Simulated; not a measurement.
## Bands, cutoff and cost in G0W0 for ZnSeO3 (Pnma)

How do accuracy and time trade against each other in G0W0 on ZnSeO3 (Pnma)?

Main program and level: unnamed code; G0W0 on r2SCAN, plane waves, PAW.

Report form: the programs' logs are mostly left out.

### 1. Set-up

It takes space group Pnma (No. 62, orthorhombic). Conventional cell: a = 6.004 Å, b = 7.810 Å, c = 5.136 Å, α = 90.00°, β = 90.00°, γ = 90.00°. Nearest to Zn lie 6 O at 2.03 to 2.34 Å. Nearest to Se lie 3 O at 1.72 to 1.73 Å. Nearest to O lie 1 Se at 1.73 Å and 2 Zn at 2.03 to 2.34 Å. Nearest to O lie 1 Se at 1.72 Å and 2 Zn at 2.21 Å. Farther neighbours and most contacts between anions are not listed.

The cell is the Materials Project's (PBE, PBE+U or r2SCAN) relaxed one; the ions were relaxed with r2SCAN.

### 2. 718 empty bands, screening to 120 eV

G0W0 replaces the xc potential by the self-energy, built once from these orbitals. Only a window of levels is corrected, while the sums run over the empty bands that the input names. This step takes hard PAW files.

File input.yaml:

```yaml
crystal:
  lattice:
    - [6.004009, 0.0, 0.0]
    - [0.0, 7.810489, 0.0]
    - [0.0, 0.0, 5.135797]
  atoms:
    - { symbol: Zn, position: [0.0, 0.5, 0.5] }
    - { symbol: Zn, position: [0.5, 0.5, 0.0] }
    - { symbol: Zn, position: [0.5, 0.0, 0.0] }
    - { symbol: Zn, position: [0.0, 0.0, 0.5] }
    - { symbol: Se, position: [0.9617710496, 0.75, 0.0127346654] }
    - { symbol: Se, position: [0.5382289504, 0.25, 0.5127346654] }
    - { symbol: Se, position: [0.4617710496, 0.75, 0.4872653346] }
    - { symbol: Se, position: [0.0382289504, 0.25, 0.9872653346] }
    - { symbol: O, position: [0.1956463275, 0.4206104718, 0.875477039] }
    - { symbol: O, position: [0.3043536725, 0.5793895282, 0.375477039] }
    - { symbol: O, position: [0.6956463275, 0.0793895282, 0.624522961] }
    - { symbol: O, position: [0.8043536725, 0.9206104718, 0.124522961] }
    - { symbol: O, position: [0.8043536725, 0.5793895282, 0.124522961] }
    - { symbol: O, position: [0.6956463275, 0.4206104718, 0.624522961] }
    - { symbol: O, position: [0.3043536725, 0.9206104718, 0.375477039] }
    - { symbol: O, position: [0.1956463275, 0.0793895282, 0.875477039] }
    - { symbol: O, position: [0.0773988991, 0.25, 0.3192540354] }
    - { symbol: O, position: [0.4226011009, 0.75, 0.8192540354] }
    - { symbol: O, position: [0.5773988991, 0.25, 0.1807459646] }
    - { symbol: O, position: [0.9226011009, 0.75, 0.6807459646] }
kpoints:
  mp_grid: { grid: [4, 2, 4] }
hamiltonian:
  xc: r2scan
  pseudopotentials: { kind: paw, source: dft }
scf:
  occupations: { method: fixed }
gw:
  n_empty_bands: 718
  ecut_chi: 120.0
  qp_bands: [v4, c4]
  qp_kpoints: band_edges
  screening: { model: contour_deformation }
```

Launch:

```
$ dft run input.yaml --threads 16 --pin off --max-ram 82944MiB --backend cuda --events-out ev --progress --plain --runs-dir out --devices 1 --max-vram 78GiB
```

It took 2.4 min on 1 × NVIDIA GB200 (shared by 2 runs) with 16 threads of Arm Neoverse V2, shared host; peak memory 12 GiB; 5.6 min of CPU time.

Numbers from this step:

| Property | Result |
| --- | --- |
| bands summed | 826 |
| RPA ε∞ on this mesh (eigenvalues) | 3.524, 3.876, 4.033 |
| plane waves in the screening matrix | 727 |
| q-points in the mesh | 32 |
| G0W0 gap on the mesh | 5.589 eV |
| k of the valence top | 0, -0.5, 0 |
| k of the conduction bottom | 0.25, 0, 0 |
| starting gap on the mesh | 4.173 eV |
| Z at the valence top | 0.7848 |
| Z at the conduction bottom | 0.8274 |
| least direct G0W0 gap on the computed points | 5.875 eV |

The gap on the mesh goes from 4.17 eV to 5.59 eV, a correction of +1.42 eV. Between the two edge states, bare exchange in place of the xc potential would open the gap by 8.55 eV, and correlation takes back 7.13 eV.

### 3. 1546 empty bands, screening to 200 eV

Another rung: the empty bands reach about as high as the screening cutoff, so the two stay in balance.

Edit input.yaml of step 2 so:

```diff
@@ -34,4 +34,4 @@
 gw:
-  n_empty_bands: 718
-  ecut_chi: 120.0
+  n_empty_bands: 1546
+  ecut_chi: 200.0
   qp_bands: [v4, c4]
```

Run time: 6.8 min. Hardware: 1 × NVIDIA GB200 (shared by 2 runs) with 16 threads; peak memory 21 GiB; 17 min of CPU time.

This step gave:

```
bands summed                                 : 1654
RPA ε∞ on this mesh (eigenvalues)            : 3.512, 3.856, 4.009
plane waves in the screening matrix          : 1541
q-points in the mesh                         : 32
G0W0 gap on the mesh                         : 5.692 eV
k of the valence top                         : 0, -0.5, 0
k of the conduction bottom                   : 0.25, 0, 0
starting gap on the mesh                     : 4.173 eV
Z at the valence top                         : 0.7823
Z at the conduction bottom                   : 0.8263
least direct G0W0 gap on the computed points : 5.967 eV
```

Against the run with 4×2×4 mesh, 718 empty bands, screening to 120 eV, hard PAW files, the gap moves by +0.10 eV.

### 4. Changing the k mesh: 4×4×4 mesh, 718 empty bands, screening to 120 eV, hard PAW files

Only the mesh changes. It samples the long-range screening, which converges on its own terms. Bands and cutoff differ from the step before, so it is read against an earlier run that matches them.

Edit input.yaml of step 3 so:

```diff
@@ -27,3 +27,3 @@
 kpoints:
-  mp_grid: { grid: [4, 2, 4] }
+  mp_grid: { grid: [4, 4, 4] }
 hamiltonian:
@@ -34,4 +34,4 @@
 gw:
-  n_empty_bands: 1546
-  ecut_chi: 200.0
+  n_empty_bands: 718
+  ecut_chi: 120.0
   qp_bands: [v4, c4]
```

Elapsed: 5.2 min, on 1 × NVIDIA GB200 (shared by 2 runs) with 16 threads; peak memory 16 GiB.

Numbers from this step:

| Quantity | Value |
| --- | --- |
| bands summed | 826 |
| RPA ε∞ on this mesh (eigenvalues) | 3.525, 3.875, 4.020 |
| plane waves in the screening matrix | 727 |
| G0W0 gap on the mesh | 5.588 eV |
| k of the valence top | 0, -0.5, 0 |
| k of the conduction bottom | 0.25, 0, 0 |
| starting gap on the mesh | 4.173 eV |
| least direct G0W0 gap on the computed points | 5.875 eV |

Against the run with 4×2×4 mesh, 718 empty bands, screening to 120 eV, hard PAW files, the gap moves by −0.001 eV.

### 5. Convergence and cost

Times are wall times on 1 × NVIDIA GB200 (shared by 2 runs) with 16 threads of Arm Neoverse V2, shared host, good to a factor of about two.

```tsv
mesh	files	frequency	bands summed	cutoff (eV)	start (eV)	G0W0 (eV)	time	host memory (GiB)
4×2×4	hard PAW	contour deformation	826	120	4.173	5.589	2.4 min	12
4×2×4	hard PAW	contour deformation	1654	200	4.173	5.692	6.8 min	21
4×4×4	hard PAW	contour deformation	826	120	4.173	5.588	5.2 min	16
```

The parts of the quasiparticle energy at the two band edges (eV; QP = start + Σx + Σc − Vxc):

```tsv
run	edge	start	Σx	Σc	Vxc	Z	QP
826 bands	valence top	8.04	-25.52	3.27	-21.71	0.78	7.49
826 bands	conduction bottom	12.21	-10.95	-3.87	-15.68	0.83	13.07
1654 bands	valence top	8.04	-25.52	2.99	-21.71	0.78	7.21
1654 bands	conduction bottom	12.21	-10.95	-4.04	-15.68	0.83	12.90
```

### 6. Outcome

```yaml
826_bands_120_ev: 5.589 eV
1654_bands_200_ev: 5.692 eV
estimated_limit_in_bands_and_cutoff: 5.80 eV
mesh_and_start: 4×2×4, r2SCAN
```

What this shows: A line in one over the bands through the two rungs gives 5.80 eV, +0.10 eV from the top rung; with two points alone it is an unchecked estimate. The rungs stand 0.21 eV (826 bands) and 0.10 eV (1654 bands) from it. From 826 to 1654 bands the gap moves by +0.10 eV while the time grows 2.8-fold. Σc changes by −0.28 eV at the valence top and −0.17 eV at the conduction bottom, so the levels themselves move more than the gap between them. On the 4×4×4 mesh in place of 4×2×4 the gap differs by −0.001 eV, of which +0.00 eV is already in the start. Gaps are over the mesh's points; an edge off the mesh would be missed. The 4×2×4 mesh is coarse for this cell (its supercell is 16 Å along the shortest edge). The RPA ε∞ on it, from the r2SCAN start, is 3.51, 3.86 and 4.01; such meshes misread the long-range screening, most where the gap is narrow. A d shell, filled or nearly so, lies near the gap. One-shot GW converges very slowly in bands there, not always from below, and on a semilocal start the gap tends to come out low; starts rich in exact exchange can overshoot instead. The many-body steps are scalar-relativistic: spin-orbit coupling is not in them.

[Paths, hosts, dates, memory and timing lines, banners, echoed tables and standing remarks are left out of the program output.]

[Logs are printed without paths, hosts, clocks, repeated set-up lines and the standing remarks that a program may print on its own settings, such as how far it seeks lower states.]

[Runs of the session that timed out or met a known fault of the program may be left out.]

[Cells called generated may have been cut or substituted from an entry of the Crystallography Open Database or the Materials Project.]

[Hosts, paths, dates, database ids (printed as entryN), source tags and the programs' standing remarks are cut or masked in the printed files.]
